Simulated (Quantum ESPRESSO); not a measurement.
# O K-edge XANES of TiZnO3 (R-3), part 3 of 4

Aim: the near-edge shape at the O K edge of TiZnO3 (R-3), and what the core hole does to it.

Quantum ESPRESSO 7.5; X-ray absorption near-edge structure, plane-wave PAW LDA, one-electron final states by a Lanczos continued fraction.

So far. Step 2 (The field without a hole): The mesh shows a gap of 3.01 eV, so the hole is first treated in a charged cell, without the excited electron. Step 3 (Spectrum without a core hole, O atom 5): Main maxima below 24 eV (height): 0.9 eV (1.45), 3.2 eV (1.90), 4.4 eV (1.68), 7.9 eV (1.22), 9.7 eV (1.37) and 12.8 eV (1.44). A K edge sees empty p states; the first features are O p mixed into the empty d states of the Ti neighbours, and the broad ones above probably into the cations' higher empty bands.

### 8. Spectrum with FCH, O atom 5

The Lanczos recursion gives the spectrum without computing empty bands; each polarisation needs a run of its own on the full k mesh. xe0 is set between filled and empty states, and states below it are cut. The file of filecore holds the core orbital, taken from the hole-free data set.

Input file xspectra.in:

```
&input_xspectra
   calculation='xanes_dipole', edge='K'
   prefix='x', outdir='tmp', xiabs=3, xe0=9.1961
   xonly_plot=.false., x_save_file='xanes.sav'
   xniter=3000, xcheck_conv=20, xerror=0.005
   xcoordcrys=.false., xepsilon(1)=1, xepsilon(2)=0, xepsilon(3)=0
/
&plot
   xnepoint=413, xemin=-10, xemax=45, terminator=.true., cut_occ_states=.true.
   xgamma=0.4
/
&pseudos
   filecore='../O.wfc'
/
&cut_occ
   cut_desmooth=0.1, cut_stepl=0.05, cut_stepu=0.05, cut_ierror=1e-5
/
6 6 6 0 0 0
```

xspectra_1.in, as its differences from xspectra.in of step 8:

```diff
@@ -5,3 +5,3 @@
    xniter=3000, xcheck_conv=20, xerror=0.005
-   xcoordcrys=.false., xepsilon(1)=1, xepsilon(2)=0, xepsilon(3)=0
+   xcoordcrys=.false., xepsilon(1)=0, xepsilon(2)=1, xepsilon(3)=0
 /
```

xspectra_2.in, as its differences from xspectra_1.in of step 8:

```diff
@@ -5,3 +5,3 @@
    xniter=3000, xcheck_conv=20, xerror=0.005
-   xcoordcrys=.false., xepsilon(1)=0, xepsilon(2)=1, xepsilon(3)=0
+   xcoordcrys=.false., xepsilon(1)=0, xepsilon(2)=0, xepsilon(3)=1
 /
```

Started as:

```console
$ OMP_NUM_THREADS=1 mpirun --oversubscribe --bind-to none -np 4 xspectra.x -nk 4 -in xspectra.in > xspectra.out
```

The program printed:

```text
     [... banner and references ...]
Reading input_file

     calculation: xanes_dipole

     xepsilon  [cartesian coordinates]:   1.000000   0.000000   0.000000

     xonly_plot: FALSE
        => complete calculation: Lanczos + spectrum plot

     filecore (core-wavefunction file): ../O.wfc

     main plot parameters:
        cut_occ_states: TRUE
        gamma_mode:  constant
        -> using xgamma [eV]:  0.40
        xemin [eV]: -10.00
        xemax [eV]:  45.00
        xnepoint:  413
        xe0 [eV]:   9.196100 (energy zero read in input file)

     WARNING: variable ef_r is obsolete

                      Reading SCF save directory: x.save

     tmp/x.save/

     Exchange-correlation= PZ
                           (   1   1   0   0   0   0   0)

     G-vector sticks info

                           Getting the Fermi energy

     From SCF save directory:
        ehomo [eV]:    7.8152 (highest occupied level)
        elumo [eV]:   10.5770 (lowest occupied level)
        ef    [eV]:    7.8152

     -> ef (in eV) will be written in x_save_file

                           Energy zero of the spectrum

     -> ef will NOT be used as energy zero of the spectrum
       (because xe0 read in input file)

     G-vector sticks info

     bravais-lattice index     =            0
     lattice parameter (alat)  =       9.6928  a.u.
     unit-cell volume          =     721.8174 (a.u.)^3
     number of atoms/cell      =           10
     number of atomic types    =            4
     number of electrons       =        84.00
     number of Kohn-Sham states=           46
     kinetic-energy cutoff     =      52.0000  Ry
     charge density cutoff     =     560.0000  Ry
     Exchange-correlation= PZ
                           (   1   1   0   0   0   0   0)

     celldm(1)=   9.692784  celldm(2)=   0.000000  celldm(3)=   0.000000
     celldm(4)=   0.000000  celldm(5)=   0.000000  celldm(6)=   0.000000

     crystal axes: (cart. coord. in units of alat)
               a(1) = (  -1.000000   0.000000   0.000000 )
               a(2) = (   0.500000  -0.866025   0.000000 )
               a(3) = (   0.500000   0.288675   0.915274 )

     reciprocal axes: (cart. coord. in units 2 pi/alat)
               b(1) = ( -1.000000 -0.577350  0.728379 )
               b(2) = (  0.000000 -1.154701  0.364190 )
               b(3) = (  0.000000  0.000000  1.092569 )

     PseudoPot. #1 for Zn:     Pseudo is Projector augmented-wave + core cor, Zval = 12.0

     PseudoPot. #2 for Ti:     Pseudo is Projector augmented-wave + core cor, Zval = 12.0

     ../pp/O.lda-n-kjpaw-1sch.UPF
     Pseudo is Projector augmented-wave + core cor, Zval =  7.0
     Shape of augmentation charge: PSQ
     Using radial grid of 1095 points,  4 beta functions with:
                l(1) =   0
                l(2) =   0
                l(3) =   1
                l(4) =   1
     Q(r) pseudized with 0 coefficients

     ../pp/O.lda-n-kjpaw.UPF
     Pseudo is Projector augmented-wave + core cor, Zval =  6.0
     Shape of augmentation charge: PSQ
     Using radial grid of 1095 points,  4 beta functions with:
                l(1) =   0
                l(2) =   0
                l(3) =   1
                l(4) =   1
     Q(r) pseudized with 0 coefficients

     atomic species   valence    mass     pseudopotential
     Zn               12.00     1.00000     Zn( 1.00)
     Ti               12.00     1.00000     Ti( 1.00)
     O0                7.00     1.00000     O ( 1.00)
     O                 6.00     1.00000     O ( 1.00)

     No symmetry found

   Cartesian axes

     site n.     atom                  positions (alat units)
         1        Zn     tau(   1) = (  -0.5000000  -0.2886751   0.0750781  )
         2        Zn     tau(   2) = (   0.5000000  -0.2886751   0.8401959  )
         3        Ti     tau(   3) = (   0.0000000   0.0000000   0.3997972  )
         4        Ti     tau(   4) = (   0.0000000  -0.5773503   0.5154768  )
         5        O0     tau(   5) = (  -0.3301560   0.0323986   0.2413870  )
[...]
7        O      tau(   7) = (   0.1370200  -0.3021228   0.2413870  )
         8        O      tau(   8) = (   0.3068640   0.0189509   0.6738870  )
         9        O      tau(   9) = (   0.3301560  -0.6097489   0.6738870  )
        10        O      tau(  10) = (  -0.1370200  -0.2752275   0.6738870  )

     number of k points=   216

     Number of k-points >= 100: set verbosity='high' to print them.

     Dense  grid:   161473 G-vectors     FFT dimensions: (  75,  75,  80)

     Smooth grid:    36581 G-vectors     FFT dimensions: (  45,  45,  50)

     The potential is recalculated from file :
     tmp/x.save/charge-density

     Starting wfcs are   62 atomic wfcs
     Checking if some PAW data can be deallocated...

               Reading core wavefunction file for the absorbing atom

     ../O.wfc successfully read

                              Attributing the PAW radii
                     for the absorbing atom [units: Bohr radius]

        PAW proj 1: r_paw(l= 0)= 1.95  (1.5*r_cut)
        PAW proj 2: r_paw(l= 0)= 1.95  (1.5*r_cut)
        PAW proj 3: r_paw(l= 1)= 2.03  (1.5*r_cut)
        PAW proj 4: r_paw(l= 1)= 2.03  (1.5*r_cut)

        NB: The calculation will not necessary use all these r_paw values.
            - For a edge in the electric-dipole approximation,
              only the r_paw(l=1) values are used.
            - For a K edge in the electric-quadrupole approximation,
              only the r_paw(l=2) values are used.

            - For a L2 or L3 edge in the electric-quadrupole approximation,

              all projectors (s, p and d) are used.

     init_gipaw_1: projectors nearly linearly dependent:
     ntyp =  2, l/n1/n2 =  2 2 1  0.99072326

                          Starting XANES calculation
                     in the electric dipole approximation

     Method of calculation based on the Lanczos recursion algorithm
        - STEP 1: Construction of a kpoint-dependent Lanczos basis,
          in which the Hamiltonian is tridiagonal (each 'iter'
          corresponds to the calculation of one more Lanczos vector)
        - STEP 2: Calculation of the cross-section as a continued fraction
          averaged over the k-points.

     ... Begin STEP 1 ...

        Radial transition matrix element(s) used in the calculation of the
        initial vector of the Lanczos basis (|tilde{phi}_abs> normalized)
        | For PAW proj. (l=1) #1: radial matrix element =   0.161351071
        | For PAW proj. (l=1) #2: radial matrix element =   0.207521030

NB: the    54 k-point are not all listed below because npool=  4
        |-------------------------------------------------------------
        ! k-point #     1:  ( 0.0000,  0.0000,  0.0000),  0.0093,   1
        |-------------------------------------------------------------
 okvan= T
        |   Norm of the initial Lanczos vector: 0.11120986E+00
        |   Estimated error at iter     20:   1.00541651
        |   Estimated error at iter     40:   0.45260868
        |   Estimated error at iter     60:   0.26147148
        |   Estimated error at iter     80:   0.21047593
        |   Estimated error at iter    100:   0.22331185
[...]
!   => CONVERGED at iter    360 with error=  0.00350756
        |-------------------------------------------------------------
        ! k-point #     2:  ( 0.0000,  0.0000,  0.1821),  0.0093,   1
        |-------------------------------------------------------------
 okvan= T
        |   Norm of the initial Lanczos vector: 0.11118551E+00
[...]
!   => CONVERGED at iter    440 with error=  0.00394151
        |-------------------------------------------------------------
     [... 51 further k-points ...]
        ! k-point #    54:  (-0.1667, -0.4811,  1.1533),  0.0093,   1
        |-------------------------------------------------------------
 okvan= T
        |   Norm of the initial Lanczos vector: 0.11120419E+00
[...]
|   Estimated error at iter    380:   0.00753085
        |   Estimated error at iter    400:   0.00680592
        |   Estimated error at iter    420:   0.00777462
        !   => CONVERGED at iter    440 with error=  0.00493713

     Results of STEP 1 successfully written in x_save_file
     x_save_file name:
     ->  xanes.sav
     x_save_file version:  2

     ... End STEP 1 ...

     ... Begin STEP 2 ...

     The spectrum is calculated using the following parameters:
        xe0 [eV]:    9.1961
        the occupied states are elimintate from the spectrum
        xemin [eV]: -10.00
        xemax [eV]:  45.00
        xnepoint:  413
        constant broadening parameter [eV]:    0.400
        Core level energy [eV]:  -543.1
         (from electron binding energy of neutral atoms in X-ray data booklet)

     Cross-section successfully written in xanes.dat

     ... End STEP 2 ...

                                END JOB XSpectra
```

Run time: 3.4 min. Hardware: 4 MPI ranks of Intel Xeon 6975P-C (Granite Rapids), shared host; peak memory 0.23 GiB; 14 min of CPU time.

The O K spectrum, O atom 5, full core hole (charged cell) (energy from the lowest empty level; intensity scaled to a mean of 1 over the first 20 eV; the points at xe0, where the cut of filled states can leave a spike, are interpolated; polarised curves are means over the symmetry-equivalent atoms):

```
E (eV)  isotropic  ε ⊥ c  ε ∥ c
 -2.00       0.08   0.08   0.09
 -1.25       0.15   0.13   0.18
 -0.50       0.36   0.29   0.49
  0.25       1.25   1.05   1.66
  1.00       1.04   1.07   0.98
  1.75       0.70   0.74   0.62
  2.50       1.59   1.75   1.29
  3.25       1.57   1.59   1.54
  4.00       1.32   1.42   1.11
  4.75       1.26   1.32   1.14
  5.50       0.57   0.55   0.61
  6.25       0.88   0.78   1.10
  7.00       1.13   1.10   1.18
  7.75       1.25   1.34   1.06
  8.50       1.17   1.33   0.85
  9.25       1.25   1.40   0.94
 10.00       1.35   1.42   1.21
 10.75       1.03   0.88   1.34
 11.50       1.44   1.04   2.23
 12.25       1.30   1.13   1.63
 13.00       1.24   1.27   1.19
 13.75       0.93   1.01   0.77
 14.50       0.76   0.88   0.52
 15.25       0.57   0.66   0.40
 16.00       0.53   0.59   0.41
 16.75       0.58   0.63   0.47
 17.50       0.53   0.59   0.40
 18.25       0.71   0.83   0.48
 19.00       0.61   0.68   0.48
 19.75       0.47   0.47   0.47
 20.50       0.51   0.47   0.57
 21.25       0.57   0.53   0.65
 22.00       0.65   0.55   0.85
 22.75       0.57   0.51   0.69
 23.50       0.64   0.60   0.72
 24.25       0.72   0.67   0.82
 25.00       0.77   0.69   0.93
 25.75       0.82   0.75   0.96
 26.50       0.83   0.83   0.82
 27.25       0.87   0.93   0.75
 28.00       0.75   0.79   0.67
 28.75       0.77   0.82   0.67
 29.50       0.72   0.78   0.62
 30.25       0.77   0.81   0.69
 31.00       0.83   0.85   0.81
 31.75       0.85   0.83   0.90
```

Main maxima below 24 eV (height): 0.4 eV (1.31), 2.9 eV (1.84), 4.5 eV (1.51), 8.0 eV (1.27), 9.7 eV (1.44) and 11.6 eV (1.45). 

The hole costs E(hole) − E(ground) = 523.62 eV, and the lowest empty level of the hole cell lies at 10.58 eV, which puts the zero at 534.20 eV. One term is added: -8.83 eV, since the hole is spin-paired here and a spin-polarised one costs that much less in the free atom (computed apart). The photon energy is then 525.37 eV. The functional and the charged cell's background leave an error in such absolute values: in the free atom LDA prices this hole 4.1 eV below PBE (computed apart), and PBE is itself good to a few eV.

### 9. Another broadening

The final state's lifetime shortens with energy, so measured features broaden above the edge; the saved Lanczos coefficients are redrawn with a width that grows.

Input file xspectra_plot.in:

```
&input_xspectra
   calculation='xanes_dipole', edge='K'
   prefix='x', outdir='tmp', xiabs=3, xe0=9.1961
   xonly_plot=.true., x_save_file='xanes.sav'
   xniter=3000, xcheck_conv=20, xerror=0.005
   xcoordcrys=.false., xepsilon(1)=1, xepsilon(2)=0, xepsilon(3)=0
/
&plot
   xnepoint=413, xemin=-10, xemax=45, terminator=.true., cut_occ_states=.true.
   gamma_mode='variable', gamma_energy(1)=4, gamma_energy(2)=25, gamma_value(1)=0.3, gamma_value(2)=2.5
/
&pseudos
   filecore='../O.wfc'
/
&cut_occ
   cut_desmooth=0.1, cut_stepl=0.05, cut_stepu=0.05, cut_ierror=1e-5
/
6 6 6 0 0 0
```

Started as:

```console
$ OMP_NUM_THREADS=1 xspectra.x -in xspectra_plot.in > xspectra_plot.out
```

The program printed:

```text
     [... banner and references ...]
Reading input_file
     -------------------------------------------------------------------------

     calculation: xanes_dipole

     xonly_plot: TRUE
        => only the spectrum plot

     main plot parameters:
        cut_occ_states: TRUE
        gamma_mode:  variable
        -> first, constant up to point ( 4.00, 0.30) [eV]
        -> then, linear up to point (25.00, 2.50) [eV]
        -> finally, constant up to xemax
        xemin [eV]: -10.00
        xemax [eV]:  45.00
        xnepoint:  413
[...]
xemin [eV]: -10.00
        xemax [eV]:  45.00
        xnepoint:  413
        energy-dependent broadening parameter:
         -> first, constant up to point ( 4.00, 0.30) [eV]
         -> then, linear up to point (25.00, 2.50) [eV]
         -> finally, constant up to xemax
        Core level energy [eV]:  -543.1
         (from electron binding energy of neutral atoms in X-ray data booklet)

     Cross-section successfully written in xanes.dat

     -------------------------------------------------------------------------
                                END JOB XSpectra
     -------------------------------------------------------------------------
[key lines of the parts left out:]
Fermi level [eV]:   7.8152
```

The job ended after 8 s (1 MPI rank; peak memory 0.05 GiB).

With a Lorentzian half width 0.3 eV up to 4 eV, rising linearly to 2.5 eV at 25 eV (counted from xe0, 1.4 eV below the zero used here), the maxima are 0.4 eV (1.50), 2.8 eV (1.99), 4.4 eV (1.44) and 9.6 eV (1.20).

### 10. Cell with XCH, O atom 5

The holes are 5.1 Å apart. The excited electron is kept in the cell, where it fills the lowest empty states and screens the hole.

Changed against the first core-hole run: core hole to XCH.

Input file scf.in:

```
&control
   calculation='scf', prefix='x', pseudo_dir='../pp', outdir='tmp', tprnfor=.true.
/
&system
   ibrav=0, nat=10, ntyp=4, nbnd=53
   ecutwfc=52, ecutrho=560
   occupations='smearing', smearing='gaussian', degauss=0.003
/
&electrons
   conv_thr=1.0e-07, electron_maxstep=120
   mixing_beta=0.5
/
ATOMIC_SPECIES
Zn 1.0 Zn.lda-dn-kjpaw.UPF
Ti 1.0 Ti.lda-spn-kjpaw.UPF
O0 1.0 O.lda-n-kjpaw-1sch.UPF
O 1.0 O.lda-n-kjpaw.UPF
CELL_PARAMETERS angstrom
  -5.12920026 0.00000000 0.00000000
  2.56460013 -4.44201773 0.00000000
  2.56460013 1.48067258 4.69462364
ATOMIC_POSITIONS crystal
Zn   0.72135200 0.36067600 0.08202800
Zn   0.27864800 0.63932400 0.91797200
Ti   0.29120400 0.14560200 0.43680600
Ti   0.70879600 0.85439800 0.56319400
O0   0.48727200 0.05050000 0.26373200
O    0.82696000 0.77646000 0.26373200
O    0.21323200 0.43677200 0.26373200
O    0.17304000 0.22354000 0.73626800
O    0.51272800 0.94950000 0.73626800
O    0.78676800 0.56322800 0.73626800
K_POINTS automatic
5 5 5 0 0 0
```

Started as:

```console
$ OMP_NUM_THREADS=1 mpirun --oversubscribe --bind-to none -np 4 pw.x -nk 4 -in scf.in > scf.out
```

The program printed:

```text
     [... banner and references ...]
[banner, memory and clock lines left out]
G-vector sticks info

     bravais-lattice index     =            0
     lattice parameter (alat)  =       9.6928  a.u.
     unit-cell volume          =     721.8174 (a.u.)^3
     number of atoms/cell      =           10
     number of atomic types    =            4
     number of electrons       =        85.00
     number of Kohn-Sham states=           53
     kinetic-energy cutoff     =      52.0000  Ry
     charge density cutoff     =     560.0000  Ry
     scf convergence threshold =      1.0E-07
     mixing beta               =       0.5000
     number of iterations used =            8  plain     mixing
     Exchange-correlation= SLA  PZ   NOGX NOGC
                           (   1   1   0   0   0   0   0)

     celldm(1)=   9.692784  celldm(2)=   0.000000  celldm(3)=   0.000000
     celldm(4)=   0.000000  celldm(5)=   0.000000  celldm(6)=   0.000000

     crystal axes: (cart. coord. in units of alat)
               a(1) = (  -1.000000   0.000000   0.000000 )
               a(2) = (   0.500000  -0.866025   0.000000 )
               a(3) = (   0.500000   0.288675   0.915274 )

     reciprocal axes: (cart. coord. in units 2 pi/alat)
               b(1) = ( -1.000000 -0.577350  0.728379 )
               b(2) = (  0.000000 -1.154701  0.364190 )
               b(3) = (  0.000000  0.000000  1.092569 )

     PseudoPot. #1 for Zn:     Pseudo is Projector augmented-wave + core cor, Zval = 12.0

     PseudoPot. #2 for Ti:     Pseudo is Projector augmented-wave + core cor, Zval = 12.0

     ../pp/O.lda-n-kjpaw-1sch.UPF
[...]
ethr =  6.18E-10,  avg # of iterations =  2.4

     End of self-consistent calculation

          k = 0.0000 0.0000 0.0000 (  4581 PWs)   bands (ev):

   -47.0031 -46.9216 -23.8758 -23.7814 -23.5801 -23.5759 -23.5260 -23.4654
   -12.6702  -8.9909  -7.8943  -7.7892  -7.6865  -7.6683   0.5735   1.0117
     1.4267   2.8581   3.0272   3.1601   3.2439   3.3781   3.4827   3.5014
     3.5879   3.6860   3.8897   4.1655   4.5396   4.8600   5.0946   5.1239
     5.4601   5.7950   5.9142   6.0161   6.6413   6.8906   7.1561   7.4750
     7.6641   7.7603  11.3963  11.7991  11.9069  12.0961  12.1894  12.2321
    12.2681  14.0073  14.1821  14.4636  14.6750

     [... bands of 62 further k-points ...]

     the Fermi energy is    11.2780 ev

!    total energy              =   -1092.49368417 Ry
     total all-electron energy =    -11440.842879 Ry
     estimated scf accuracy    <       0.00000005 Ry
     smearing contrib. (-TS)   =      -0.00055171 Ry
     internal energy E=F+TS    =   -1092.49313245 Ry

     The total energy is F=E-TS. E is the sum of the following terms:
     one-electron contribution =    -261.09583830 Ry
     hartree contribution      =     200.05996721 Ry
     xc contribution           =    -175.64215273 Ry
     ewald contribution        =    -503.04848322 Ry
     one-center paw contrib.   =    -352.76662541 Ry

     convergence has been achieved in  13 iterations

     Forces acting on atoms (cartesian axes, Ry/au):

     atom    1 type  1   force =    -0.02449765   -0.04407289   -0.03340638
     atom    2 type  1   force =    -0.01905251    0.02404817   -0.03199941
     atom    3 type  2   force =     0.11393866   -0.00533872    0.09083283
[...]
atom    9 type  4   force =     0.01598365   -0.00404829    0.00654124
     atom   10 type  4   force =    -0.01361358   -0.00161627    0.00700849

     Total force =     0.191305     Total SCF correction =     0.000587

     XML data file, charge density, pseudopotentials, collected wavefunctions
```

Run time: 66 s. Hardware: 4 MPI ranks; peak memory 0.33 GiB.

Energy with the hole: -155660.597 eV, cores included.

(Part 3 of 4 ends here.)

[Banner, clock and machine lines of the logs are left out without a mark of their own.]

[Logs are printed without paths, hosts, clocks, repeated set-up lines and the standing remarks that a program may print on its own settings, such as how far it seeks lower states.]

[Hosts, paths, dates, database ids (printed as entryN), source tags and the programs' standing remarks are cut or masked in the printed files.]

[Lists of maxima count a maximum above −3 eV only where it reaches 4 % of the highest in the window and stands out from its surroundings by 2 % of it (1.5 % where it reaches 55 %); shoulders and weaker maxima are passed over, and of the rest the first, up to two pre-edge ones and the few strongest are named.]
